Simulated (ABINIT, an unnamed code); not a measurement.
# How the form of the self-energy moves the gap of H6PbCBr3N (Pm), part 2 of 2

How much does the gap of H6PbCBr3N (Pm) depend on the approximation to the self-energy?

ABINIT 10.8.3; PBEsol and many-body steps on it, plane waves. Known limits of the many-body steps: not at the basis limit; no spin-orbit coupling; coarse k mesh.

So far. Step 5 (G0W0, von der Linden-Horsch plasmon pole): Against G0W0 in ABINIT (2×2×2 mesh, 251 bands, screening to 114.3 eV, Godby-Needs plasmon pole), the gap moves by +0.106 eV. Step 6 (G0W0, Hybertsen-Louie plasmon pole): Against G0W0 in ABINIT (2×2×2 mesh, 251 bands, screening to 114.3 eV, Godby-Needs plasmon pole), the gap moves by +0.064 eV.

### Step 7. One-shot COHSEX

This step: one-shot COHSEX on PBEsol, plane waves, norm-conserving pseudopotentials.

File run.abi:

```
acell 3*1.0 Angstrom
rprim 
  6.038531000000 -0.000000000000 -0.000000000000
  -0.000000000000 6.059680000000 0.000000000000
  -0.007679000000 0.000000000000 6.128174000000
ntypat 5
znucl 1 82 6 35 7
natom 12
typat 1 1 1 1 1 1 2 3 4 4 4 5
xred 
  0.218258000000 0.862101000000 0.968190000000
  0.177786000000 -0.000000000000 0.198636000000
  0.825095000000 0.851944000000 0.061619000000
  0.869341000000 -0.000000000000 0.811715000000
  0.825095000000 0.148056000000 0.061619000000
  0.218258000000 0.137899000000 0.968190000000
  0.475266000000 0.500000000000 0.477994000000
  0.897311000000 -0.000000000000 0.988520000000
  0.430028000000 0.500000000000 0.972748000000
  0.434852000000 -0.000000000000 0.512708000000
  0.966538000000 0.500000000000 0.440736000000
  0.140606000000 -0.000000000000 0.032465000000
pp_dirpath "pseudos"
pseudos "H.upf, Pb.upf, C.upf, Br.upf, N.upf"
ecut 37
ngkpt 2 2 2
nshiftk 1
shiftk 0 0 0
kptopt 1
chksymbreak 0
istwfk *1
occopt 1
irdwfk 1
optdriver 4
nband 251
gwcalctyp 7
ecutsigx 37
symsigma 1
nkptgw 2
kptgw 
  0.5000000000 0.5000000000 0.5000000000
  0.0000000000 0.0000000000 0.0000000000
bdgw 
  43 46
  43 46
ecuteps 4.2
irdscr 1
indata_prefix "in"
outdata_prefix "out"
tmpdata_prefix "tmp"
```

Run with:

```bash
$ OMP_NUM_THREADS=1 mpirun -n 16 abinit run.abi > log
```

Numbers of over 12 decimals in the logs are rounded to 6 here.

What it wrote:

```text
.Version 10.8.3 of ABINIT. v10.8.2 released Aug 2026.

 Symmetries : space group Pm (#  6); Bravais mP (primitive monocl.)
[... echo of the input left out ...]
== DATASET  1 ==================================================================
-   mpi_nproc: 16, omp_nthreads: 1 (-1 if OMP is not activated)

--- !DatasetInfo
iteration_state: {dtset: 1, }
dimensions: {natom: 12, nkpt: 8, mband: 251, nsppol: 1, nspinor: 1, nspden: 1, mpw: 16306, }
cutoff_energies: {ecut:  37.0, pawecutdg:  -1.0, }
[...]
Band     E0 <VxcDFT>   SigX SigC(E0)      Z dSigC/dE  Sig(E)    E-E0       E
[...]
45   4.408  -7.707  -3.909  -4.095   1.000   0.000  -8.005  -0.298   4.110
       46   5.519 -11.746  -7.688  -4.459   1.000   0.000 -12.148  -0.401   5.118

== END DATASET(S) ==============================================================
================================================================================

 -outvars: echo values of variables after computation  --------
           etotal      0.0000000000E+00
            nband         251
             nkpt           8
          spgroup           6
 [... the other variables as echoed above ...]

 Calculation completed.
```

Hardware: 16 MPI ranks of Intel Xeon 6975P-C (Granite Rapids), shared host.

Numbers from this step:

* quasiparticle gap on the points computed: 4.463 eV
* starting gap on the mesh: 2.005 eV
* k of the valence top: 0.5, 0.5, 0.5
* k of the conduction bottom: 0.5, 0.5, 0.5
* least direct quasiparticle gap on the computed points: 4.463 eV

Against G0W0 in ABINIT (2×2×2 mesh, 251 bands, screening to 114.3 eV, Godby-Needs plasmon pole), the gap moves by +0.630 eV.

### Step 8. One-shot Hartree-Fock

This step: one-shot Hartree-Fock on PBEsol, plane waves, norm-conserving pseudopotentials.

Changes to run.abi since step 7:

```diff
@@ -34,4 +34,4 @@
 optdriver 4
-nband 251
-gwcalctyp 7
+nband 48
+gwcalctyp 5
 ecutsigx 37
@@ -45,4 +45,4 @@
   43 46
-ecuteps 4.2
-irdscr 1
+ixc_sigma 40
+fftgw 31
 indata_prefix "in"
```

What it wrote:

```text
.Version 10.8.3 of ABINIT. v10.8.2 released Aug 2026.

 Symmetries : space group Pm (#  6); Bravais mP (primitive monocl.)
[... echo of the input left out ...]
== DATASET  1 ==================================================================
-   mpi_nproc: 16, omp_nthreads: 1 (-1 if OMP is not activated)

--- !DatasetInfo
iteration_state: {dtset: 1, }
dimensions: {natom: 12, nkpt: 8, mband: 48, nsppol: 1, nspinor: 1, nspden: 1, mpw: 16306, }
cutoff_energies: {ecut:  37.0, pawecutdg:  -1.0, }
[...]
Band     E0 <VxcDFT>   SigX SigC(E0)      Z dSigC/dE  Sig(E)    E-E0       E
[...]
45   4.408  -7.707  -3.909   0.000   1.000   0.000  -3.909   3.798   8.205
       46   5.519 -11.746  -7.688   0.000   1.000   0.000  -7.688   4.058   9.577

== END DATASET(S) ==============================================================
================================================================================

 -outvars: echo values of variables after computation  --------
           etotal      0.0000000000E+00
            nband          48
             nkpt           8
          spgroup           6
 [... the other variables as echoed above ...]

 Calculation completed.
```

This step gave:

| Item | Value |
| --- | --- |
| quasiparticle gap on the points computed | 9.22 eV |
| starting gap on the mesh | 2.005 eV |
| k of the valence top | 0.5, 0.5, 0.5 |
| k of the conduction bottom | 0.5, 0.5, 0.5 |
| least direct quasiparticle gap on the computed points | 9.22 eV |

Against G0W0 in ABINIT (2×2×2 mesh, 251 bands, screening to 114.3 eV, Godby-Needs plasmon pole), the gap moves by +5.387 eV.

### Step 9. The runs together

```csv
run,mesh,bands,screening cutoff (eV),DFT gap (eV),gap on the mesh (eV),direct (eV),ε∞ used
"G0W0, Godby-Needs plasmon pole",2×2×2,251,114.3,2.005,3.833,3.833,6.44
"G0W0, von der Linden-Horsch plasmon pole",2×2×2,251,114.3,2.005,3.939,3.939,6.44
"G0W0, Hybertsen-Louie plasmon pole",2×2×2,251,114.3,2.005,3.897,3.897,6.44
one-shot COHSEX,2×2×2,251,114.3,2.005,4.463,4.463,6.44
one-shot Hartree-Fock,2×2×2,-,-,2.005,9.220,9.220,-
```

### Step 10. Outcome

```json
{
  "G0W0, Godby-Needs plasmon pole": "3.833 eV",
  "G0W0, von der Linden-Horsch plasmon pole": "3.939 eV",
  "G0W0, Hybertsen-Louie plasmon pole": "3.897 eV",
  "one-shot COHSEX": "4.463 eV",
  "one-shot Hartree-Fock": "9.220 eV",
  "known limits": "not at the basis limit; no spin-orbit coupling; coarse k mesh"
}
```

What this shows: G0W0, von der Linden-Horsch plasmon pole: +0.106 eV against G0W0, Godby-Needs plasmon pole. G0W0, Hybertsen-Louie plasmon pole: +0.064 eV against G0W0, Godby-Needs plasmon pole. One-shot COHSEX: +0.630 eV against G0W0, Godby-Needs plasmon pole. One-shot Hartree-Fock: +5.387 eV against G0W0, Godby-Needs plasmon pole. Bare exchange alone opens the gap to 9.22 eV; against G0W0, correlation takes back 5.39 eV. Static COHSEX lies above G0W0: it lacks the factor Z and overstates the Coulomb hole of the filled states. Bands and cutoff are finite, so the gap is not at the basis limit. The miss can reach some tenths of an eV and take either sign; the mesh is an error of its own. In the G0W0 runs levels were corrected at 2 k points alone, so a gap called «on the mesh» is the least over those, and an edge elsewhere would be missed. The 2×2×2 mesh is coarse for this cell, which bears on the long-range parts of exchange and screening. Where an edge is built on 6p states of lead, bismuth or thallium, scalar-relativistic gaps usually stand too wide, by a few tenths to over one eV. The many-body steps are scalar-relativistic: spin-orbit coupling is not in them.

[Paths, hosts, dates, memory and timing lines, banners, echoed tables and standing remarks are left out of the program output.]

[Logs are printed without paths, hosts, clocks, repeated set-up lines and the standing remarks that a program may print on its own settings, such as how far it seeks lower states.]

[Runs of the session that timed out or met a known fault of the program may be left out.]

[Hosts, paths, dates, database ids (printed as entryN), source tags and the programs' standing remarks are cut or masked in the printed files.]

[G0W0 gaps are taken among the corrected bands and points alone; a level outside them can change the order at an edge.]

[Where the unnamed code stands beside ABINIT at settings called matched, ABINIT's density can come from a denser mesh and the files from another edition; pairs whose starting gaps differed by over 0.03 eV were left out, so agreement reads better than it is.]
